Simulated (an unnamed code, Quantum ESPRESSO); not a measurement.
# CsBH4 (F-43m): what goes wrong in a phonon run, part 2 of 2

What do faulty inputs do to a phonon run on CsBH4 (F-43m)?

Quantum ESPRESSO 7.5; DFT LDA, scalar-relativistic, plane waves, PseudoDojo stringent norm-conserving pseudopotentials.

So far. Step 3 (Zone-centre response): The acoustic modes at Γ come out as far as 1.6 cm⁻¹ from zero, where they should vanish, a small numerical error; the Born charges miss their sum rule by 4.5e-4 e, which is good.

## 4. Ground state: a wide smearing on an insulator

scf.in reads:

```
 &control
    calculation='scf',
    prefix='x',
    outdir='./tmp',
    pseudo_dir='./pseudo',
    tprnfor=.true.,
    tstress=.true.,
 /
 &system
    ibrav=2,
    celldm(1)=13.29292426,
    nat=6,
    ntyp=3,
    ecutwfc=68.0,
    occupations='smearing',
    smearing='gaussian',
    degauss=0.1,
 /
 &electrons
    conv_thr=1.0d-10,
    mixing_beta=0.7,
    electron_maxstep=60,
 /
ATOMIC_SPECIES
 Cs    132.9055  Cs.upf
 B      10.8100  B.upf
 H       1.0080  H.upf
ATOMIC_POSITIONS crystal
 Cs     0.000000000   0.000000000   0.000000000
 B      0.500000000   0.500000000   0.500000000
 H      0.601060446   0.601060446   0.196818663
 H      0.196818663   0.601060446   0.601060446
 H      0.601060446   0.196818663   0.601060446
 H      0.601060446   0.601060446   0.601060446
K_POINTS automatic
 6 6 6 0 0 0
```

Run with:

```
> OMP_NUM_THREADS=1 mpirun -n 4 pw.x -nk 4 -in scf.in > scf.out
```

Output:

```text
[banners, grids, parts of the stress and lines that vanish by symmetry left out]
[banner, memory and clock lines left out]
Program PWSCF v.7.5

[...]
kinetic-energy cutoff     =      68.0000  Ry
     charge density cutoff     =     272.0000  Ry
     scf convergence threshold =      1.0E-10
[...]
Exchange-correlation= SLA  PW   NOGX NOGC
                           (   1   4   0   0   0   0   0)
[...]
24 Sym. Ops. (no inversion) found
[...]
number of k points=    16  Gaussian smearing, width (Ry)=  0.1000
[...]
End of self-consistent calculation
[...]
the Fermi energy is     2.8818 ev
!    total energy              =     -57.55382197 Ry
[...]
convergence has been achieved in  10 iterations
[...]
atom    1 type  1   force =     0.00000000    0.00000000   -0.00000000
     atom    2 type  2   force =     0.00000000    0.00000000    0.00000000
     atom    3 type  3   force =     0.00004146   -0.00004146    0.00004146
     atom    4 type  3   force =     0.00004146    0.00004146   -0.00004146
     atom    5 type  3   force =    -0.00004146   -0.00004146   -0.00004146
     atom    6 type  3   force =    -0.00004146    0.00004146    0.00004146
     Total force =     0.000144     Total SCF correction =     0.000001
[...]
total   stress  (Ry/bohr**3)                   (kbar)     P=       -0.44
[...]
XML data file, charge density, pseudopotentials, collected wavefunctions
```

The program raised no error, yet the settings are not those of a careful run.

The fault: a wide smearing on an insulator; the pressure is -0.04400 GPa against -0.04600 GPa in the sound run.

A width near the gap moves electrons across it and turns the insulator into a poor metal; fixed occupations are right.

## 5. Zone-centre response: a wide smearing on an insulator

The response is run on the faulty ground state of the step before.

It starts from a fresh copy of the ground state of step 4.

ph.in reads:

```
phonons
 &inputph
    prefix='x',
    outdir='./tmp',
    fildyn='b.dyn',
    tr2_ph=1.0d-18,
    alpha_mix(1)=0.4,
    nmix_ph=8,
    niter_ph=50,
 /
0.000000000 0.000000000 0.000000000
```

Run with:

```
> OMP_NUM_THREADS=1 mpirun -n 4 ph.x -nk 4 -in ph.in > ph.out
```

Output:

```text
[banners, grids, parts of the stress and lines that vanish by symmetry left out]
[banner, memory and clock lines left out]
Program PHONON v.7.5

     ./tmp/x.save/

     IMPORTANT: XC functional enforced from input :
     Exchange-correlation= PW
                           (   1   4   0   0   0   0   0)
     Any further DFT definition will be discarded
     Please, verify this is what you really want

     G-vector sticks info

     Reading collected, re-writing distributed wavefunctions in ./tmp/

     Number and degeneracy of irreps per q-point
       N         xq(1)         xq(2)         xq(3)   N irreps
       1   0.000000000   0.000000000   0.000000000       7
        1   2   3   3   3   3   3

     Calculation of q =    0.0000000   0.0000000   0.0000000

Possibly too few bands at point    1   0.00000   0.00000   0.00000

Possibly too few bands at point    2  -0.16667   0.16667  -0.16667

     phonons

     bravais-lattice index     =            2
     lattice parameter (alat)  =      13.2929  a.u.
     unit-cell volume          =     587.2210 (a.u.)^3
     number of atoms/cell      =            6
     number of atomic types    =            3
     kinetic-energy cut-off    =      68.0000  Ry
     charge density cut-off    =     272.0000  Ry
     convergence threshold     =      1.0E-18
     beta                      =       0.4000
     number of iterations used =            8
     Exchange-correlation= PW
                           (   1   4   0   0   0   0   0)

     celldm(1)=   13.29292  celldm(2)=    0.00000  celldm(3)=    0.00000
     celldm(4)=    0.00000  celldm(5)=    0.00000  celldm(6)=    0.00000

     crystal axes: (cart. coord. in units of alat)
               a(1) = ( -0.5000  0.0000  0.5000 )
               a(2) = (  0.0000  0.5000  0.5000 )
               a(3) = ( -0.5000  0.5000  0.0000 )

     reciprocal axes: (cart. coord. in units 2 pi/alat)
               b(1) = ( -1.0000 -1.0000  1.0000 )
               b(2) = (  1.0000  1.0000  1.0000 )
               b(3) = ( -1.0000  1.0000 -1.0000 )

     Atoms inside the unit cell:

     Cartesian axes

     site n.  atom      mass           positions (alat units)
        1  Cs    132.9055   tau(    1) = (    0.00000    0.00000    0.00000  )
        2  B      10.8100   tau(    2) = (   -0.50000    0.50000    0.50000  )
        3  H       1.0080   tau(    3) = (   -0.39894    0.39894    0.60106  )
        4  H       1.0080   tau(    4) = (   -0.39894    0.60106    0.39894  )
        5  H       1.0080   tau(    5) = (   -0.60106    0.39894    0.39894  )
        6  H       1.0080   tau(    6) = (   -0.60106    0.60106    0.60106  )

     Computing dynamical matrix for
                    q = (   0.0000000   0.0000000   0.0000000 )

     25 Sym.Ops. (with q -> -q+G )

     G cutoff = 1217.4475  (  44399 G-vectors)     FFT grid: ( 50, 50, 50)

     number of k points=    16  Gaussian smearing, width (Ry)=  0.1000
                       cart. coord. in units 2pi/alat
        k(    1) = (   0.0000000   0.0000000   0.0000000), wk =   0.0092593
        k(    2) = (  -0.1666667   0.1666667  -0.1666667), wk =   0.0740741
        k(    3) = (  -0.3333333   0.3333333  -0.3333333), wk =   0.0740741
        [... further k-points left out ...]

     PseudoPot. # 1 for Cs read from file:
     ./pseudo/Cs.upf
     Pseudo is Norm-conserving + core correction, Zval =  9.0
     Using radial grid of 2328 points,  8 beta functions with:
                l(1) =   0
                l(2) =   0
                l(3) =   1
                l(4) =   1
                l(5) =   2
                l(6) =   2
                l(7) =   3
                l(8) =   3

     PseudoPot. # 2 for B  read from file:
     ./pseudo/B.upf
     Pseudo is Norm-conserving + core correction, Zval =  3.0
     Using radial grid of 1498 points,  4 beta functions with:
                l(1) =   0
                l(2) =   0
                l(3) =   1
                l(4) =   1

     PseudoPot. # 3 for H  read from file:
     ./pseudo/H.upf
     Pseudo is Norm-conserving, Zval =  1.0
     Using radial grid of 1180 points,  3 beta functions with:
                l(1) =   0
                l(2) =   0
                l(3) =   1

     Mode symmetry, T_d (-43m)  point group:

     Atomic displacements:
     There are    7 irreducible representations

     Representation     1      1 modes -  To be done

     Representation     2      2 modes -  To be done

     Representation     3      3 modes -  To be done

     Representation     4      3 modes -  To be done

     Representation     5      3 modes -  To be done

     Representation     6      3 modes -  To be done

     Representation     7      3 modes -  To be done

     Alpha used in Ewald sum =   2.7000

     Representation #   1 mode #   1

     Self-consistent Calculation

     Pert. #  1: Fermi energy shift (Ry) =    -1.4100E-01    -1.0842E-19

      thresh= 1.000E-02 alpha_mix =  0.400 |ddv_scf|^2 =  3.067E-07

     Pert. #  1: Fermi energy shift (Ry) =    -6.7441E-03     8.4703E-22

      thresh= 5.538E-05 alpha_mix =  0.400 |ddv_scf|^2 =  8.333E-10

     Pert. #  1: Fermi energy shift (Ry) =    -7.4966E-03    -1.0588E-22

      thresh= 2.887E-06 alpha_mix =  0.400 |ddv_scf|^2 =  1.739E-10

     Pert. #  1: Fermi energy shift (Ry) =    -8.2540E-03     1.3235E-23

      thresh= 1.319E-06 alpha_mix =  0.400 |ddv_scf|^2 =  5.575E-12

     Pert. #  1: Fermi energy shift (Ry) =    -8.7852E-03     1.6544E-24

      thresh= 2.361E-07 alpha_mix =  0.400 |ddv_scf|^2 =  6.053E-14

     Pert. #  1: Fermi energy shift (Ry) =    -8.9021E-03    -1.6544E-24

      thresh= 2.460E-08 alpha_mix =  0.400 |ddv_scf|^2 =  4.311E-15

     Pert. #  1: Fermi energy shift (Ry) =    -8.9391E-03    -1.6544E-24

      thresh= 6.565E-09 alpha_mix =  0.400 |ddv_scf|^2 =  8.908E-17

     Pert. #  1: Fermi energy shift (Ry) =    -8.9386E-03    -1.6544E-24

      thresh= 9.438E-10 alpha_mix =  0.400 |ddv_scf|^2 =  6.894E-19

     End of self-consistent calculation

     Convergence has been achieved

     Representation #   2 modes #   2   3

     Self-consistent Calculation
      thresh= 1.000E-02 alpha_mix =  0.400 |ddv_scf|^2 =  3.834E-09
      thresh= 6.192E-06 alpha_mix =  0.400 |ddv_scf|^2 =  8.424E-10
      thresh= 2.902E-06 alpha_mix =  0.400 |ddv_scf|^2 =  2.783E-12
      thresh= 1.668E-07 alpha_mix =  0.400 |ddv_scf|^2 =  1.209E-12
      thresh= 1.100E-07 alpha_mix =  0.400 |ddv_scf|^2 =  1.787E-14
      thresh= 1.337E-08 alpha_mix =  0.400 |ddv_scf|^2 =  1.218E-16
[...]
End of self-consistent calculation

     Convergence has been achieved

     Representation #   3 modes #   4   5   6

     Self-consistent Calculation
[...]
End of self-consistent calculation

     Convergence has been achieved

     Representation #   4 modes #   7   8   9

     Self-consistent Calculation
[...]
End of self-consistent calculation

     Convergence has been achieved

     Representation #   5 modes #  10  11  12

     Self-consistent Calculation
[...]
End of self-consistent calculation

     Convergence has been achieved

     Representation #   6 modes #  13  14  15

     Self-consistent Calculation
[...]
End of self-consistent calculation

     Convergence has been achieved

     Representation #   7 modes #  16  17  18

     Self-consistent Calculation
[...]
thresh= 7.599E-06 alpha_mix =  0.400 |ddv_scf|^2 =  2.434E-10
      thresh= 1.560E-06 alpha_mix =  0.400 |ddv_scf|^2 =  1.003E-12
      thresh= 1.002E-07 alpha_mix =  0.400 |ddv_scf|^2 =  5.420E-14
      thresh= 2.328E-08 alpha_mix =  0.400 |ddv_scf|^2 =  1.288E-14
      thresh= 1.135E-08 alpha_mix =  0.400 |ddv_scf|^2 =  1.093E-16
      thresh= 1.046E-09 alpha_mix =  0.400 |ddv_scf|^2 =  1.781E-18
      thresh= 1.335E-10 alpha_mix =  0.400 |ddv_scf|^2 =  3.217E-19

     End of self-consistent calculation

     Convergence has been achieved

     Number of q in the star =    1
     List of q in the star:
          1   0.000000000   0.000000000   0.000000000

     Diagonalizing the dynamical matrix

     q = (    0.000000000   0.000000000   0.000000000 )

 **************************************************************************
     freq (    1) =       0.036484 [THz] =       1.216982 [cm-1]
     freq (    2) =       0.036484 [THz] =       1.216982 [cm-1]
     freq (    3) =       0.036484 [THz] =       1.216982 [cm-1]
     freq (    4) =       5.379056 [THz] =     179.425990 [cm-1]
     freq (    5) =       5.379056 [THz] =     179.425990 [cm-1]
     freq (    6) =       5.379056 [THz] =     179.425990 [cm-1]
     freq (    7) =      10.586917 [THz] =     353.141554 [cm-1]
     freq (    8) =      10.586917 [THz] =     353.141554 [cm-1]
     freq (    9) =      10.586917 [THz] =     353.141554 [cm-1]
     freq (   10) =      31.356965 [THz] =    1045.955752 [cm-1]
     freq (   11) =      31.356965 [THz] =    1045.955752 [cm-1]
     freq (   12) =      31.356965 [THz] =    1045.955752 [cm-1]
     freq (   13) =      34.900395 [THz] =    1164.151858 [cm-1]
     freq (   14) =      34.900395 [THz] =    1164.151858 [cm-1]
     freq (   15) =      68.172251 [THz] =    2273.981509 [cm-1]
     freq (   16) =      70.089121 [THz] =    2337.921429 [cm-1]
     freq (   17) =      70.089121 [THz] =    2337.921429 [cm-1]
     freq (   18) =      70.089121 [THz] =    2337.921429 [cm-1]
 **************************************************************************

     Mode symmetry, T_d (-43m)  point group:

     freq (   1-   3) =          1.2  [cm-1]   --> T_2  G_15 P_4   I+R
     freq (   4-   6) =        179.4  [cm-1]   --> T_2  G_15 P_4   I+R
     freq (   7-   9) =        353.1  [cm-1]   --> T_1  G_25 P_5
     freq (  10-  12) =       1046.0  [cm-1]   --> T_2  G_15 P_4   I+R
     freq (  13-  14) =       1164.2  [cm-1]   --> E    G_12 P_3   R
     freq (  15-  15) =       2274.0  [cm-1]   --> A_1  G_1  P_1   R
     freq (  16-  18) =       2337.9  [cm-1]   --> T_2  G_15 P_4   I+R
```

The run ended normally, but on settings that are not sound.

The fault: a wide smearing on an insulator; here no optical mode moves by more than 4.5 cm⁻¹.

## 6. Ground state: a wrong count of atoms

A fault is put into the input on purpose.

Edit scf.in of step 4 so:

```diff
@@ -11,8 +11,7 @@
     celldm(1)=13.29292426,
-    nat=6,
+    nat=7,
     ntyp=3,
     ecutwfc=68.0,
-    occupations='smearing',
-    smearing='gaussian',
-    degauss=0.1,
+    occupations='fixed',
+    nbnd=10,
  /
```

Run with:

```
> OMP_NUM_THREADS=1 mpirun -n 4 pw.x -nk 4 -in scf.in > scf.out
```

Output:

```text
[banner, memory and clock lines left out]
Program PWSCF v.7.5

 %%%%%%%%%%%%%%%%%%%%%%%%%%%%%%%%%%%%%%%%%%%%%%%%%%%%%%%%%%%%%%%%%%%%%%%%%%%%%%
     Error in routine read_cards (7):
     wrong number of columns in ATOMIC_POSITIONS
 %%%%%%%%%%%%%%%%%%%%%%%%%%%%%%%%%%%%%%%%%%%%%%%%%%%%%%%%%%%%%%%%%%%%%%%%%%%%%%

     stopping ...
[abort message of the MPI launcher left out]
[abort message of the MPI launcher left out]

```

The program refused the input: “Error in routine read_cards (7): wrong number of columns in ATOMIC_POSITIONS”.

The fault: a wrong count of atoms.

The count has to match the list of positions.

## 7. Summary of results

```json
{
 "A wide smearing on an insulator (pw.x)": "ran to the end; the pressure is -0.04400 GPa against -0.04600 GPa in the sound run",
 "A wide smearing on an insulator (ph.x)": "ran to the end; here no optical mode moves by more than 4.5 cm⁻¹",
 "A wrong count of atoms (pw.x)": "refused: Error in routine read_cards (7): wrong number of columns in ATOMIC_POSITIONS"
}
```

An error message ends the chain for a wrong count of atoms. For this crystal a wide smearing on an insulator did no harm to the frequencies.

[Host names and launcher messages were left out of these logs when they were recorded.]

[Logs are printed without paths, hosts, clocks, repeated set-up lines and the standing remarks that a program may print on its own settings, such as how far it seeks lower states.]

[Hosts, paths, dates, database ids (printed as entryN), source tags and the programs' standing remarks are cut or masked in the printed files.]
